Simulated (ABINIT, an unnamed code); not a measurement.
# CaO (Fm-3m): bands and cutoff in G0W0 with ABINIT, part 2 of 2

What does each rung of G0W0 on CaO (Fm-3m) cost, and what does it buy?

ABINIT 10.8.3.22 (patched build); PBE and many-body steps on it, plane waves. Known limits of the many-body steps: not at the basis limit; coarse k mesh.

So far. Step 3 (Screening, 4×4×4 mesh, 18 bands, screening to 76.2 eV): Local fields lower ε∞ by 7 %. On a Γ-centred mesh this coarse the value itself is usually too large, while a short band sum pulls it down. Step 4 (18 bands, 76.2 eV): The gap on the mesh goes from 3.66 eV to 5.97 eV, a correction of +2.31 eV.

**6. 41 bands, 141.5 eV**

This step: G0W0 on PBE, plane waves, norm-conserving pseudopotentials.

Contents of run.abi:

```
acell 3*1.0 Angstrom
rprim 
  -0.000000000000 2.403555696000 2.403555696000
  2.403555696000 -0.000000000000 2.403555696000
  2.403555696000 2.403555696000 -0.000000000000
ntypat 2
znucl 20 8
natom 2
typat 1 2
xred 
  0.000000000000 0.000000000000 0.000000000000
  0.500000000000 0.500000000000 0.500000000000
pp_dirpath "pseudos"
pseudos "Ca.upf, O.upf"
ecut 36
ngkpt 4 4 4
nshiftk 1
shiftk 0 0 0
kptopt 1
chksymbreak 0
istwfk *1
occopt 1
irdwfk 1
optdriver 4
nband 41
gwcalctyp 0
ecutsigx 36
symsigma 1
nkptgw 2
kptgw 
  0.0000000000 0.0000000000 0.0000000000
  0.5000000000 0.5000000000 0.0000000000
bdgw 
  6 12
  7 10
ecuteps 5.2
irdscr 1
ppmodel 1
indata_prefix "in"
outdata_prefix "out"
tmpdata_prefix "tmp"
```

Run with:

```sh
abinit run.abi > log
```

Numbers of over 12 decimals in the logs are rounded to 6 here.

Log:

```text
.Version 10.8.3.22 of ABINIT. v10.8.2 released Aug 2026.

 Symmetries : space group Fm -3 m (#225); Bravais cF (face-center cubic)
[... echo of the input left out ...]
== DATASET  1 ==================================================================
-   mpi_nproc: 1, omp_nthreads: -1 (-1 if OMP is not activated)

--- !DatasetInfo
iteration_state: {dtset: 1, }
dimensions: {natom: 2, nkpt: 8, mband: 41, nsppol: 1, nspinor: 1, nspden: 1, mpw: 1964, }
cutoff_energies: {ecut:  36.0, pawecutdg:  -1.0, }
electrons: {nelect:   1.60000000E+01, charge:   0.00000000E+00, occopt:   1.00000000E+00, tsmear:   1.00000000E-02, }

 SIGMA: Calculation of the GW corrections

 Based on a program developped by R.W. Godby, V. Olevano, G. Onida, and L. Reining.
 Incorporated in ABINIT by V. Olevano, G.-M. Rignanese, and M. Torrent.
.Using double precision arithmetic ; gwpc =  8

[... cell and pseudopotentials left out ...]
--------------------------------------------------------------------------------

 ==== K-mesh for the wavefunctions ====
 Number of points in the irreducible wedge :     8
[... list of points left out ...]
 Together with 48 symmetry operations and time-reversal symmetry
 yields    64 points in the full Brillouin Zone.

 ==== Q-mesh for screening function ====
 Number of points in the irreducible wedge :     8
[... list of points left out ...]
 Together with 48 symmetry operations and time-reversal symmetry
 yields    64 points in the full Brillouin Zone.

 vcoul_init : cutoff-mode = AUXILIARY_FUNCTION
 q-points for optical limit:   1
     1)      0.000010    0.000020    0.000030
 setmesh: FFT mesh size selected  =    36x   36x   36
          total number of points  =        46656

 Number of electrons calculated from density =   16.0000; Expected =   16.0000
[...]
number of omega for Sigma on real axis              0
 max omega for Sigma on real axis  [eV]           0.00
 zcut for avoiding poles [eV]                     0.10

 EPSILON^-1 parameters (SCR file):
 dimension of the eps^-1 matrix on file            113
 dimension of the eps^-1 matrix used               113
 number of plane-waves for wavefunctions          1917
 number of bands                                    41
 number of q-points in IBZ                           8
 number of frequencies                               2
 number of real frequencies                          1
 number of imag frequencies                          1

 matrix elements of self-energy operator (all in [eV])

 Perturbative Calculation

--- !SelfEnergy_ee
iteration_state: {dtset: 1, }
kpoint     : [   0.000,    0.000,    0.000, ]
spin       : 1
KS_gap     :    4.745
QP_gap     :    6.045
Delta_QP_KS:    1.300
data: !SigmaeeData |
     Band     E0 <VxcDFT>   SigX SigC(E0)      Z dSigC/dE  Sig(E)    E-E0       E
        6   5.095 -19.399 -24.614   4.570   0.789  -0.268 -19.908  -0.510   4.585
        7   5.095 -19.399 -24.614   4.570   0.789  -0.268 -19.908  -0.510   4.585
        8   5.095 -19.399 -24.614   4.570   0.789  -0.268 -19.908  -0.510   4.585
[...]
--- !SelfEnergy_ee
iteration_state: {dtset: 1, }
kpoint     : [   0.500,    0.500,    0.000, ]
spin       : 1
KS_gap     :    4.035
QP_gap     :    6.218
Delta_QP_KS:    2.183
data: !SigmaeeData |
     Band     E0 <VxcDFT>   SigX SigC(E0)      Z dSigC/dE  Sig(E)    E-E0       E
[...]
9   8.757 -11.435  -5.853  -3.767   0.852  -0.174  -9.889   1.546  10.303
       10  13.145 -16.134  -8.827  -4.153   0.834  -0.199 -13.503   2.631  15.776

== END DATASET(S) ==============================================================
================================================================================

 -outvars: echo values of variables after computation  --------
           etotal      0.0000000000E+00
            nband          41
             nkpt           8
          spgroup         225
 [... the other variables as echoed above ...]

 Calculation completed.
```

Numbers from this step:

| Property | Result |
| --- | --- |
| G0W0 gap on the points computed | 5.718 eV |
| starting gap on the mesh | 3.662 eV |
| k of the valence top | 0, 0, 0 |
| k of the conduction bottom | 0.5, 0.5, 0 |
| Z at the valence top | 0.789 |
| Z at the conduction bottom | 0.852 |
| least direct G0W0 gap on the computed points | 6.046 eV |

Against G0W0 in ABINIT (4×4×4 mesh, 18 bands, screening to 76.2 eV, Godby-Needs plasmon pole), the gap moves by −0.253 eV.

**7. Screening, 4×4×4 mesh, 90 bands, screening to 217.7 eV**

This step: RPA screening on PBE, plane waves, norm-conserving pseudopotentials.

run.abi, as its differences from that of step 6:

```diff
@@ -23,17 +23,8 @@
 irdwfk 1
-optdriver 4
-nband 41
-gwcalctyp 0
-ecutsigx 36
-symsigma 1
-nkptgw 2
-kptgw 
-  0.0000000000 0.0000000000 0.0000000000
-  0.5000000000 0.5000000000 0.0000000000
-bdgw 
-  6 12
-  7 10
-ecuteps 5.2
-irdscr 1
-ppmodel 1
+optdriver 3
+nband 90
+ecuteps 8
+inclvkb 2
+awtr 1
+symchi 1
 indata_prefix "in"
```

Run with:

```sh
abinit run.abi > log
```

Log:

```text
.Version 10.8.3.22 of ABINIT. v10.8.2 released Aug 2026.

 Symmetries : space group Fm -3 m (#225); Bravais cF (face-center cubic)
[... echo of the input left out ...]
== DATASET  1 ==================================================================
-   mpi_nproc: 1, omp_nthreads: -1 (-1 if OMP is not activated)

--- !DatasetInfo
iteration_state: {dtset: 1, }
dimensions: {natom: 2, nkpt: 8, mband: 90, nsppol: 1, nspinor: 1, nspden: 1, mpw: 1964, }
cutoff_energies: {ecut:  36.0, pawecutdg:  -1.0, }
[...]
--------------------------------------------------------------------------------
[... chi0 elements left out ...]
 For q-point:  0.000010 0.000020 0.000030
  dielectric constant =   3.6813
  dielectric constant without local fields =   4.0400

  Average fulfillment of the sum rule on Im[epsilon] for q-point    1 :     70.45  [%]
[... wings left out ...]
  q-point number  2        q = ( 0.250000, 0.000000, 0.000000) [r.l.u.]
--------------------------------------------------------------------------------
[... chi0 elements left out ...]
  Average fulfillment of the sum rule on Im[epsilon] for q-point    2 :     79.74  [%]

 [... 6 further q-points ...]
```

This step gave:

| Quantity | Value |
| --- | --- |
| ε∞ with local fields, on this mesh, along the program's q direction | 3.681 |
| the same without local fields | 4.04 |
| plasma frequency | 28.19 eV |
| plane waves in the screening matrix | 181 |

**8. 90 bands, 217.7 eV**

This step: G0W0 on PBE, plane waves, norm-conserving pseudopotentials.

run.abi, as its differences from that of step 7:

```diff
@@ -23,8 +23,17 @@
 irdwfk 1
-optdriver 3
+optdriver 4
 nband 90
+gwcalctyp 0
+ecutsigx 36
+symsigma 1
+nkptgw 2
+kptgw 
+  0.0000000000 0.0000000000 0.0000000000
+  0.5000000000 0.5000000000 0.0000000000
+bdgw 
+  6 12
+  7 10
 ecuteps 8
-inclvkb 2
-awtr 1
-symchi 1
+irdscr 1
+ppmodel 1
 indata_prefix "in"
```

Run with:

```sh
abinit run.abi > log
```

Log:

```text
.Version 10.8.3.22 of ABINIT. v10.8.2 released Aug 2026.

 Symmetries : space group Fm -3 m (#225); Bravais cF (face-center cubic)
[... echo of the input left out ...]
== DATASET  1 ==================================================================
-   mpi_nproc: 1, omp_nthreads: -1 (-1 if OMP is not activated)

--- !DatasetInfo
iteration_state: {dtset: 1, }
dimensions: {natom: 2, nkpt: 8, mband: 90, nsppol: 1, nspinor: 1, nspden: 1, mpw: 1964, }
cutoff_energies: {ecut:  36.0, pawecutdg:  -1.0, }
[...]
Band     E0 <VxcDFT>   SigX SigC(E0)      Z dSigC/dE  Sig(E)    E-E0       E
[...]
9   8.757 -11.435  -5.853  -4.098   0.851  -0.176 -10.173   1.262  10.019
       10  13.145 -16.134  -8.827  -4.662   0.835  -0.198 -13.926   2.208  15.353

== END DATASET(S) ==============================================================
================================================================================

 -outvars: echo values of variables after computation  --------
           etotal      0.0000000000E+00
            nband          90
             nkpt           8
          spgroup         225
 [... the other variables as echoed above ...]

 Calculation completed.
```

This step gave:

| Quantity | Value |
| --- | --- |
| G0W0 gap on the points computed | 5.739 eV |
| starting gap on the mesh | 3.662 eV |
| k of the valence top | 0, 0, 0 |
| k of the conduction bottom | 0.5, 0.5, 0 |
| least direct G0W0 gap on the computed points | 6.165 eV |

Against G0W0 in ABINIT (4×4×4 mesh, 41 bands, screening to 141.5 eV, Godby-Needs plasmon pole), the gap moves by +0.021 eV.

**9. Side by side**

| run | mesh | bands | screening cutoff (eV) | DFT gap (eV) | gap on the mesh (eV) | direct (eV) | ε∞ used |
| --- | --- | --- | --- | --- | --- | --- | --- |
| 18 bands, 76.2 eV | 4×4×4 | 18 | 76.2 | 3.662 | 5.971 | 6.251 | 3.65 |
| 41 bands, 141.5 eV | 4×4×4 | 41 | 141.5 | 3.662 | 5.718 | 6.046 | 3.68 |
| 90 bands, 217.7 eV | 4×4×4 | 90 | 217.7 | 3.662 | 5.739 | 6.165 | 3.68 |

**10. Outcome**

| Property | Result |
| --- | --- |
| 18 bands, 76.2 eV | 5.971 eV |
| 41 bands, 141.5 eV | 5.718 eV |
| 90 bands, 217.7 eV | 5.739 eV |
| known limits | not at the basis limit; coarse k mesh |

In words: From the first rung to the last the gap moves by −0.23 eV. The gap turns back along the series, so no limit is drawn from it. In the G0W0 runs levels were corrected at 2 k points alone, so a gap called «on the mesh» is the least over those, and an edge elsewhere would be missed. The 4×4×4 mesh is coarse for this cell, which bears on the long-range parts of exchange and screening.

[Paths, hosts, dates, memory and timing lines, banners, echoed tables and standing remarks are left out of the program output.]

[Logs are printed without paths, hosts, clocks, repeated set-up lines and the standing remarks that a program may print on its own settings, such as how far it seeks lower states.]

[Runs of the session that timed out or met a known fault of the program may be left out.]

[Hosts, paths, dates, database ids (printed as entryN), source tags and the programs' standing remarks are cut or masked in the printed files.]

[G0W0 gaps are taken among the corrected bands and points alone; a level outside them can change the order at an edge.]

[Where the unnamed code stands beside ABINIT at settings called matched, ABINIT's density can come from a denser mesh and the files from another edition; pairs whose starting gaps differed by over 0.03 eV were left out, so agreement reads better than it is.]
